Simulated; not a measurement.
# CuSe2O5: which magnetic order is lowest

Wanted: the moments of CuSe2O5 and the energy of each order that was tried.

Calculated with an electronic-structure code; PBEsol with U = 6 eV on Cu d; plane-wave spin-polarised DFT, collinear, default PAW files, self-consistent single point.

**Measured values to reproduce.**

“Magnetic order and low-energy excitations in the quasi-one-dimensional antiferromagnet CuSe2O5 with staggered fields” (2013, arxiv:1302.0719) reports for CuSe2O5, monoclinic, by single-crystal neutron diffraction (single crystal, about 10 mg, 6 K): moment (ordered moment per Cu2+) 0.52 ± 0.02 μB [ordered moment reduced well below 1 muB in a quasi-one-dimensional S=1/2 chain; a and c …].

This is a report of a sequence of runs, with most program output left out.

## 1. Starting point

It takes space group C2/c (No. 15, monoclinic). The conventional cell has a = 12.387 Å, b = 4.870 Å, c = 7.992 Å, α = 90.00°, β = 111.95°, γ = 90.00°. Nearest to Cu lie 4 O at 1.94 to 1.95 Å. Se has 3 O at 1.66 to 1.84 Å nearest. O has 2 Se at 1.84 Å nearest. O has 1 Se at 1.66 Å and 1 Cu at 1.94 Å nearest. Nearest to O lie 1 Se at 1.67 Å and 1 Cu at 1.95 Å. Farther neighbours and most contacts between anions are not listed.

## 2. Run 1 (ferro ++)

The first start has every moment pointing the same way.

File input.yaml:

```yaml
crystal:
  lattice:
    - [6.19345, -2.43495, 0.0]
    - [6.19345, 2.43495, 0.0]
    - [-2.9876642322, 0.0, 7.4122284993]
  atoms:
    - { symbol: Cu, position: [0.5, 0.5, 0.5], spin: 1.0 }
    - { symbol: Cu, position: [0.5, 0.5, 0.0], spin: 1.0 }
    - { symbol: Se, position: [0.0754, 0.2044, 0.82983] }
    - { symbol: Se, position: [0.7956, 0.9246, 0.67017] }
    - { symbol: Se, position: [0.9246, 0.7956, 0.17017] }
    - { symbol: Se, position: [0.2044, 0.0754, 0.32983] }
    - { symbol: O, position: [0.118, 0.882, 0.75] }
    - { symbol: O, position: [0.882, 0.118, 0.25] }
    - { symbol: O, position: [0.8503, 0.4009, 0.6593] }
    - { symbol: O, position: [0.5991, 0.1497, 0.8407] }
    - { symbol: O, position: [0.1497, 0.5991, 0.3407] }
    - { symbol: O, position: [0.4009, 0.8503, 0.1593] }
    - { symbol: O, position: [0.8537, 0.3987, 0.9874] }
    - { symbol: O, position: [0.6013, 0.1463, 0.5126] }
    - { symbol: O, position: [0.1463, 0.6013, 0.0126] }
    - { symbol: O, position: [0.3987, 0.8537, 0.4874] }
magnetization:
  spin_polarized: true
kpoints:
  mp_grid: { grid: [8, 8, 4] }
hamiltonian:
  xc: pbesol
  hubbard:
    sites: [{ species: Cu, l: d, u_eff: 6.0 }]
    projectors: ortho-atomic
scf:
  occupations: { method: fermi_dirac, width: 0.05 }
checkpoint:
  write: ground.run
  compress: false
  write_wavefunctions: false
  write_every: 100000
```

The run is started by

```
$ dft run input.yaml --threads 32 --pin off --max-ram 92160MiB --backend cuda --events-out ev --progress --plain --runs-dir out --max-vram 78GiB
```

Run time: 7.6 s. Hardware: 1 × NVIDIA GB200 with 32 threads of Arm Neoverse V2, shared host; peak memory 1.5 GiB; 93 s of CPU time.

Site moment by atom:

```tsv
atom	site moment (μB)
Cu1	0.628
Cu2	0.628
Se3	0.007
Se4	0.007
Se5	0.007
Se6	0.007
O7	0.016
O8	0.016
O9	0.061
O10	0.061
O11	0.061
O12	0.061
O13	0.061
O14	0.061
O15	0.061
O16	0.061
```

The run ends ferromagnetic, with moments up to 0.628 μB.

## 3. Run 2 (antiferro +−)

Now an order with opposed moments, at the same cutoff and smearing.

To compare like with like, the orbital state of the lowest run so far is carried over.

Edit input.yaml of step 2 so:

```diff
@@ -7,3 +7,3 @@
     - { symbol: Cu, position: [0.5, 0.5, 0.5], spin: 1.0 }
-    - { symbol: Cu, position: [0.5, 0.5, 0.0], spin: 1.0 }
+    - { symbol: Cu, position: [0.5, 0.5, 0.0], spin: -1.0 }
     - { symbol: Se, position: [0.0754, 0.2044, 0.82983] }
@@ -29,3 +29,34 @@
   hubbard:
-    sites: [{ species: Cu, l: d, u_eff: 6.0 }]
+    occupation_matrices:
+      a0_more:
+        matrix:
+          - [0.9946, -0.0013, 0.002, 0.0018, 0.0031]
+          - [-0.0013, 0.9929, 0.0041, 0.0017, -0.0014]
+          - [0.002, 0.0041, 0.9927, -0.0007, 0.0012]
+          - [0.0018, 0.0017, -0.0007, 0.9951, -0.0015]
+          - [0.0031, -0.0014, 0.0012, -0.0015, 0.9906]
+      a0_less:
+        matrix:
+          - [0.9275, 0.0779, -0.06, 0.0406, 0.1534]
+          - [0.0779, 0.8985, 0.0784, -0.0439, -0.1792]
+          - [-0.06, 0.0784, 0.9344, 0.0351, 0.1406]
+          - [0.0406, -0.0439, 0.0351, 0.9729, -0.088]
+          - [0.1534, -0.1792, 0.1406, -0.088, 0.6543]
+      a1_more:
+        matrix:
+          - [0.9946, -0.0013, -0.002, 0.0018, -0.0031]
+          - [-0.0013, 0.9929, -0.0041, 0.0017, 0.0014]
+          - [-0.002, -0.0041, 0.9927, 0.0007, 0.0012]
+          - [0.0018, 0.0017, 0.0007, 0.9951, 0.0015]
+          - [-0.0031, 0.0014, 0.0012, 0.0015, 0.9906]
+      a1_less:
+        matrix:
+          - [0.9275, 0.0779, 0.06, 0.0406, -0.1534]
+          - [0.0779, 0.8985, -0.0784, -0.0439, 0.1792]
+          - [0.06, -0.0784, 0.9344, -0.0351, 0.1406]
+          - [0.0406, -0.0439, -0.0351, 0.9729, 0.088]
+          - [-0.1534, 0.1792, 0.1406, 0.088, 0.6543]
+    sites:
+      - { site: 0, l: d, u_eff: 6.0, starting_ns: [{ spin: up, occupation_matrix: a0_more }, { spin: down, occupation_matrix: a0_less }] }
+      - { site: 1, l: d, u_eff: 6.0, starting_ns: [{ spin: up, occupation_matrix: a1_less }, { spin: down, occupation_matrix: a1_more }] }
     projectors: ortho-atomic
@@ -33,2 +64,3 @@
   occupations: { method: fermi_dirac, width: 0.05 }
+  lower_state_search: "off"
 checkpoint:
```

Run time: 6.8 s. Hardware: 1 × NVIDIA GB200 with 32 threads; peak memory 1.9 GiB.

Site moment by atom:

```tsv
atom	site moment (μB)
Cu1	0.605
Cu2	-0.605
Se3	0.000
Se4	0.000
Se5	0.000
Se6	0.000
O7	0.000
O8	0.000
O9	0.052
O10	-0.052
O11	0.052
O12	-0.052
O13	-0.052
O14	0.052
O15	-0.052
O16	0.052
```

The run ends antiferromagnetic, with moments up to 0.605 μB, 3.31 meV an atom below the first run in free energy.

## 4. Run 3 (antiferro q=(0,1/2,0) +−+−)

Wavevectors q are in fractions of the reciprocal vectors of the first cell as typed.

To compare like with like, the orbital state of the lowest run so far is carried over.

This order needs a doubled cell of 32 atoms.

File input.yaml:

```yaml
crystal:
  lattice:
    - [6.19345, -2.43495, 0.0]
    - [12.3869, 4.8699, 0.0]
    - [-2.9876642322, 0.0, 7.4122284993]
  atoms:
    - { symbol: Cu, position: [0.5, 0.25, 0.5], spin: 1.0 }
    - { symbol: Cu, position: [0.5, 0.75, 0.5], spin: -1.0 }
    - { symbol: Cu, position: [0.5, 0.25, 0.0], spin: 1.0 }
    - { symbol: Cu, position: [0.5, 0.75, 0.0], spin: -1.0 }
    - { symbol: Se, position: [0.0754, 0.1022, 0.82983] }
    - { symbol: Se, position: [0.0754, 0.6022, 0.82983] }
    - { symbol: Se, position: [0.7956, 0.4623, 0.67017] }
    - { symbol: Se, position: [0.7956, 0.9623, 0.67017] }
[... 20 atom lines left out ...]
    - { symbol: O, position: [0.1463, 0.30065, 0.0126] }
    - { symbol: O, position: [0.1463, 0.80065, 0.0126] }
    - { symbol: O, position: [0.3987, 0.42685, 0.4874] }
    - { symbol: O, position: [0.3987, 0.92685, 0.4874] }
magnetization:
  spin_polarized: true
kpoints:
  mp_grid: { grid: [8, 4, 4] }
hamiltonian:
  xc: pbesol
  hubbard:
    occupation_matrices:
      a0_more:
        matrix:
          - [0.9942, -0.0009, 0.0018, 0.0021, 0.0037]
          - [-0.0009, 0.9923, 0.0045, 0.0014, -0.0021]
          - [0.0018, 0.0045, 0.9925, -0.0005, 0.0015]
          - [0.0021, 0.0014, -0.0005, 0.995, -0.0019]
          - [0.0037, -0.0021, 0.0015, -0.0019, 0.9898]
      a0_less:
        matrix:
          - [0.9283, 0.0768, -0.0582, 0.0402, 0.1491]
          - [0.0768, 0.8996, 0.0764, -0.0434, -0.174]
          - [-0.0582, 0.0764, 0.9368, 0.0342, 0.1343]
          - [0.0402, -0.0434, 0.0342, 0.973, -0.0858]
          - [0.1491, -0.174, 0.1343, -0.0858, 0.6698]
      a1_more:
        matrix:
          - [0.9942, -0.0009, -0.0018, 0.0021, -0.0037]
          - [-0.0009, 0.9923, -0.0045, 0.0014, 0.0021]
          - [-0.0018, -0.0045, 0.9925, 0.0005, 0.0015]
          - [0.0021, 0.0014, 0.0005, 0.995, 0.0019]
          - [-0.0037, 0.0021, 0.0015, 0.0019, 0.9898]
      a1_less:
        matrix:
          - [0.9283, 0.0768, 0.0582, 0.0402, -0.1491]
          - [0.0768, 0.8996, -0.0764, -0.0434, 0.174]
          - [0.0582, -0.0764, 0.9368, -0.0342, 0.1343]
          - [0.0402, -0.0434, -0.0342, 0.973, 0.0858]
          - [-0.1491, 0.174, 0.1343, 0.0858, 0.6698]
    sites:
      - { site: 0, l: d, u_eff: 6.0, starting_ns: [{ spin: up, occupation_matrix: a0_more }, { spin: down, occupation_matrix: a0_less }] }
      - { site: 1, l: d, u_eff: 6.0, starting_ns: [{ spin: up, occupation_matrix: a0_less }, { spin: down, occupation_matrix: a0_more }] }
      - { site: 2, l: d, u_eff: 6.0, starting_ns: [{ spin: up, occupation_matrix: a1_more }, { spin: down, occupation_matrix: a1_less }] }
      - { site: 3, l: d, u_eff: 6.0, starting_ns: [{ spin: up, occupation_matrix: a1_less }, { spin: down, occupation_matrix: a1_more }] }
    projectors: ortho-atomic
scf:
  occupations: { method: fermi_dirac, width: 0.05 }
  lower_state_search: "off"
checkpoint:
  write: ground.run
  compress: false
  write_wavefunctions: false
  write_every: 100000
```

Wall time 9.7 s (1 × NVIDIA GB200 with 32 threads); peak memory 2.9 GiB; 2.4 min of CPU time.

Site moment by element, in μB:

```tsv
element	atoms	mean	spread (r.m.s.)	least	largest
Cu	4	0.000	0.627	-0.628	0.628
Se	8	0.000	0.007	-0.007	0.007
O	20	0.000	0.054	-0.061	0.061
```

The atoms farthest from the mean of their element:

```tsv
atom	x, y, z (Å)	site moment (μB)
Cu4	12.39, 2.43, 0.00	-0.628
Cu3	6.19, 0.00, 0.00	0.628
Cu2	10.89, 2.43, 3.71	-0.626
Cu1	4.70, 0.00, 3.71	0.626
O25	4.81, -1.11, 7.32	0.061
O26	11.00, 1.33, 7.32	-0.061
O30	10.79, 3.54, 0.09	-0.061
O29	4.59, 1.11, 0.09	0.061
```

The run ends antiferromagnetic, with moments up to 0.628 μB, 0.196 meV an atom below the first run in free energy.

## 5. Run 4 (antiferro q=(0,0,1/2) +−+−)

A self-consistent run from these starting moments shows which magnetic state they lead to.

To compare like with like, the orbital state of the lowest run so far is carried over.

This order needs a doubled cell of 32 atoms.

This run holds the same structure in another cell (b 13.310 → 6.655 Å, c 7.992 → 15.983 Å).

input.yaml, the sections that differ from step 4:

```yaml
crystal:
  lattice:
    - [6.19345, -2.43495, 0.0]
    - [6.19345, 2.43495, 0.0]
    - [-5.9753284644, 0.0, 14.8244569986]
  atoms:
    - { symbol: Cu, position: [0.5, 0.5, 0.25], spin: 1.0 }
    - { symbol: Cu, position: [0.5, 0.5, 0.75], spin: -1.0 }
    - { symbol: Cu, position: [0.5, 0.5, 0.0], spin: 1.0 }
    - { symbol: Cu, position: [0.5, 0.5, 0.5], spin: -1.0 }
    - { symbol: Se, position: [0.0754, 0.2044, 0.414915] }
    - { symbol: Se, position: [0.0754, 0.2044, 0.914915] }
    - { symbol: Se, position: [0.7956, 0.9246, 0.335085] }
    - { symbol: Se, position: [0.7956, 0.9246, 0.835085] }
[... 20 atom lines left out ...]
    - { symbol: O, position: [0.1463, 0.6013, 0.0063] }
    - { symbol: O, position: [0.1463, 0.6013, 0.5063] }
    - { symbol: O, position: [0.3987, 0.8537, 0.2437] }
    - { symbol: O, position: [0.3987, 0.8537, 0.7437] }
kpoints:
  mp_grid: { grid: [8, 8, 2] }
# magnetization, hamiltonian, scf, checkpoint: as in step 4
```

Elapsed: 8.1 s, on 1 × NVIDIA GB200 with 32 threads; peak memory 2.1 GiB.

The run ends antiferromagnetic, with moments up to 0.616 μB, 1.72 meV an atom below the first run in free energy.

## 6. Start 5: antiferro q=(0,1/2,1/2) +−+−

The density is converged from the given moments; the state reached depends on that start.

To compare like with like, the orbital state of the lowest run so far is carried over.

This order needs a doubled cell of 32 atoms.

This run holds the same structure in another cell (b 6.655 → 13.310 Å, c 15.983 → 8.435 Å, α 110.4 → 62.7°, β 110.4 → 75.6°).

input.yaml, the sections that differ from step 5:

```yaml
crystal:
  lattice:
    - [6.19345, -2.43495, 0.0]
    - [12.3869, 4.8699, 0.0]
    - [3.2057857678, 2.43495, 7.4122284993]
  atoms:
    - { symbol: Cu, position: [0.5, 0.0, 0.5], spin: 1.0 }
    - { symbol: Cu, position: [0.5, 0.5, 0.5], spin: -1.0 }
    - { symbol: Cu, position: [0.5, 0.25, 0.0], spin: 1.0 }
    - { symbol: Cu, position: [0.5, 0.75, 0.0], spin: -1.0 }
    - { symbol: Se, position: [0.0754, 0.687285, 0.82983] }
    - { symbol: Se, position: [0.0754, 0.187285, 0.82983] }
    - { symbol: Se, position: [0.7956, 0.127215, 0.67017] }
    - { symbol: Se, position: [0.7956, 0.627215, 0.67017] }
[... 20 atom lines left out ...]
    - { symbol: O, position: [0.1463, 0.29435, 0.0126] }
    - { symbol: O, position: [0.1463, 0.79435, 0.0126] }
    - { symbol: O, position: [0.3987, 0.18315, 0.4874] }
    - { symbol: O, position: [0.3987, 0.68315, 0.4874] }
kpoints:
  mp_grid: { grid: [7, 4, 4] }
# magnetization, hamiltonian, scf, checkpoint: as in step 5
```

The job ended after 11 s (1 × NVIDIA GB200 with 32 threads; peak memory 2.6 GiB; 2.1 min of CPU time).

The run ends antiferromagnetic, with moments up to 0.616 μB, 1.84 meV an atom below the first run in free energy.

## 7. Start 6: ferro ++

The same order again, its shells started from the orbital state of the lowest run.

File input.yaml:

```yaml
crystal:
  lattice:
    - [6.19345, -2.43495, 0.0]
    - [6.19345, 2.43495, 0.0]
    - [-2.9876642322, 0.0, 7.4122284993]
  atoms:
    - { symbol: Cu, position: [0.5, 0.5, 0.5], spin: 1.0 }
    - { symbol: Cu, position: [0.5, 0.5, 0.0], spin: 1.0 }
    - { symbol: Se, position: [0.0754, 0.2044, 0.82983] }
    - { symbol: Se, position: [0.7956, 0.9246, 0.67017] }
    - { symbol: Se, position: [0.9246, 0.7956, 0.17017] }
    - { symbol: Se, position: [0.2044, 0.0754, 0.32983] }
    - { symbol: O, position: [0.118, 0.882, 0.75] }
    - { symbol: O, position: [0.882, 0.118, 0.25] }
    - { symbol: O, position: [0.8503, 0.4009, 0.6593] }
    - { symbol: O, position: [0.5991, 0.1497, 0.8407] }
    - { symbol: O, position: [0.1497, 0.5991, 0.3407] }
    - { symbol: O, position: [0.4009, 0.8503, 0.1593] }
    - { symbol: O, position: [0.8537, 0.3987, 0.9874] }
    - { symbol: O, position: [0.6013, 0.1463, 0.5126] }
    - { symbol: O, position: [0.1463, 0.6013, 0.0126] }
    - { symbol: O, position: [0.3987, 0.8537, 0.4874] }
magnetization:
  spin_polarized: true
kpoints:
  mp_grid: { grid: [8, 8, 4] }
hamiltonian:
  xc: pbesol
  hubbard:
    occupation_matrices:
      a0_more:
        matrix:
          - [0.9942, -0.0009, 0.0018, 0.0021, 0.0037]
          - [-0.0009, 0.9923, 0.0045, 0.0014, -0.0021]
          - [0.0018, 0.0045, 0.9925, -0.0005, 0.0015]
          - [0.0021, 0.0014, -0.0005, 0.995, -0.0019]
          - [0.0037, -0.0021, 0.0015, -0.0019, 0.9898]
      a0_less:
        matrix:
          - [0.9283, 0.0768, -0.0582, 0.0402, 0.1491]
          - [0.0768, 0.8996, 0.0764, -0.0434, -0.174]
          - [-0.0582, 0.0764, 0.9368, 0.0342, 0.1343]
          - [0.0402, -0.0434, 0.0342, 0.973, -0.0858]
          - [0.1491, -0.174, 0.1343, -0.0858, 0.6698]
      a1_more:
        matrix:
          - [0.9942, -0.0009, -0.0018, 0.0021, -0.0037]
          - [-0.0009, 0.9923, -0.0045, 0.0014, 0.0021]
          - [-0.0018, -0.0045, 0.9925, 0.0005, 0.0015]
          - [0.0021, 0.0014, 0.0005, 0.995, 0.0019]
          - [-0.0037, 0.0021, 0.0015, 0.0019, 0.9898]
      a1_less:
        matrix:
          - [0.9283, 0.0768, 0.0582, 0.0402, -0.1491]
          - [0.0768, 0.8996, -0.0764, -0.0434, 0.174]
          - [0.0582, -0.0764, 0.9368, -0.0342, 0.1343]
          - [0.0402, -0.0434, -0.0342, 0.973, 0.0858]
          - [-0.1491, 0.174, 0.1343, 0.0858, 0.6698]
    sites:
      - { site: 0, l: d, u_eff: 6.0, starting_ns: [{ spin: up, occupation_matrix: a0_more }, { spin: down, occupation_matrix: a0_less }] }
      - { site: 1, l: d, u_eff: 6.0, starting_ns: [{ spin: up, occupation_matrix: a1_more }, { spin: down, occupation_matrix: a1_less }] }
    projectors: ortho-atomic
scf:
  occupations: { method: fermi_dirac, width: 0.05 }
  lower_state_search: "off"
checkpoint:
  write: ground.run
  compress: false
  write_wavefunctions: false
  write_every: 100000
```

Elapsed: 5.3 s, on 1 × NVIDIA GB200 with 32 threads; peak memory 1.5 GiB; 71 s of CPU time.

The run ends ferromagnetic, with moments up to 0.628 μB.

It ends on the same state as the earlier run of this order.

## 8. The states side by side

Lowest of the starts tried; no proof of the ground state. Ranking, by row:

```tsv
typed order	final state	order kept	energy over the lowest (meV an atom)	energy (meV a magnetic atom)	largest moment (μB)	net moment (μB a cell)	atoms
antiferro +-	antiferromagnetic	yes	0	0	0.605	0	16
antiferro q=(0,1/2,1/2) +-+-	antiferromagnetic	yes	1.462	11.69	0.616	0	32
antiferro q=(0,0,1/2) +-+-	antiferromagnetic	yes	1.584	12.67	0.616	0	32
antiferro q=(0,1/2,0) +-+-	antiferromagnetic	yes	3.11	24.88	0.628	0	32
ferro ++	ferromagnetic	yes	3.307	26.45	0.628	2	16
```

## 9. Check by the couplings

Couplings from a run on the lowest state (constrained moments), the nearest shells, then any above a tenth of the largest J:

```tsv
pair	distance (Å)	mean J (meV)	range within the shell (meV)
Cu–Cu	4.00	-5.97	0
Cu–Cu	4.87	0.0131	0
Cu–Cu	6.30	-0.0198	0
Cu–Cu	6.46	-0.00902	0
Cu–Cu	6.65	-0.245	0.49
Cu–Cu	7.99	0.116	0
Cu–Cu	8.43	-0.00629	0.0063
Cu–Cu	8.87	0.00881	0
```

With E = −Σ J e·e over ordered pairs, summed pair by pair out to 11.51 Å, the orders cost (meV a magnetic atom):

```tsv
typed order	self-consistent	from the couplings
antiferro +-	0.0	0.0
antiferro q=(0,1/2,1/2) +-+-	11.7	11.5
antiferro q=(0,0,1/2) +-+-	12.7	12.3
antiferro q=(0,1/2,0) +-+-	24.9	22.9
ferro ++	26.5	24.0
```

## 10. Results

| Quantity | Value |
| --- | --- |
| lowest state found | antiferromagnetic (typed antiferro +−) |
| largest site moment in that state | 0.605 μB |
| net moment a cell in that state | 0 μB |
| next state | antiferromagnetic, 11.7 meV a magnetic atom higher |

What this shows: Of the runs that finished, the antiferromagnetic state from the start «antiferro +−» lies lowest, with moments up to 0.605 μB, 12 meV a magnetic atom below the next, another antiferromagnetic state. The moments on Cu change by no more than 4 % between the orders, so they keep their size. A coupling run on the lowest state with moments reads a negative rotation (-4.1 meV a cell at q = (-0.50, -0.50, 0.00) of its cell, a point of a coarse mesh), so another order, collinear or not, may lie lower; for orders in the ranking the self-consistent energies outweigh this reading. The couplings rank the orders as the self-consistent runs do; the largest miss is 2.41 meV, on an order at 26.5 meV.

**Limits.** The k meshes of the cells are not all equivalent, which blurs small differences. Only 5 distinct end states were reached, which is no proof of the ground state: further patterns and wavevectors are not in the ranking. Computed site moments are spin alone, inside a sphere; measured ones hold the orbital part as well. The cell is a database entry; whether it is the phase that this substance takes at low temperature was not checked, so the results belong to this structure alone. The program's own search for lower states was off in the run that this rests on.

Computed beside measured:

```
        quantity  measured  PBEsol with U = 6 eV on Cu d
moment (Cu) (μB)      0.52                0.61 (+16.4 %)
```

Measured values from arxiv:1302.0719 (2013).

How well it matches: The moment is off by +16.4 %. No cell relaxation is part of this session.

[Logs and program files are shortened in this print: banners, set-up blocks, solver, clock and traceback lines can be left out without a mark of their own.]

[Logs are printed without paths, hosts, clocks, repeated set-up lines and the standing remarks that a program may print on its own settings, such as how far it seeks lower states.]

[Hosts, paths, dates, database ids (printed as entryN), source tags and the programs' standing remarks are cut or masked in the printed files.]

[Where a cell is said to come from a database of computed structures, the database is the Materials Project.]
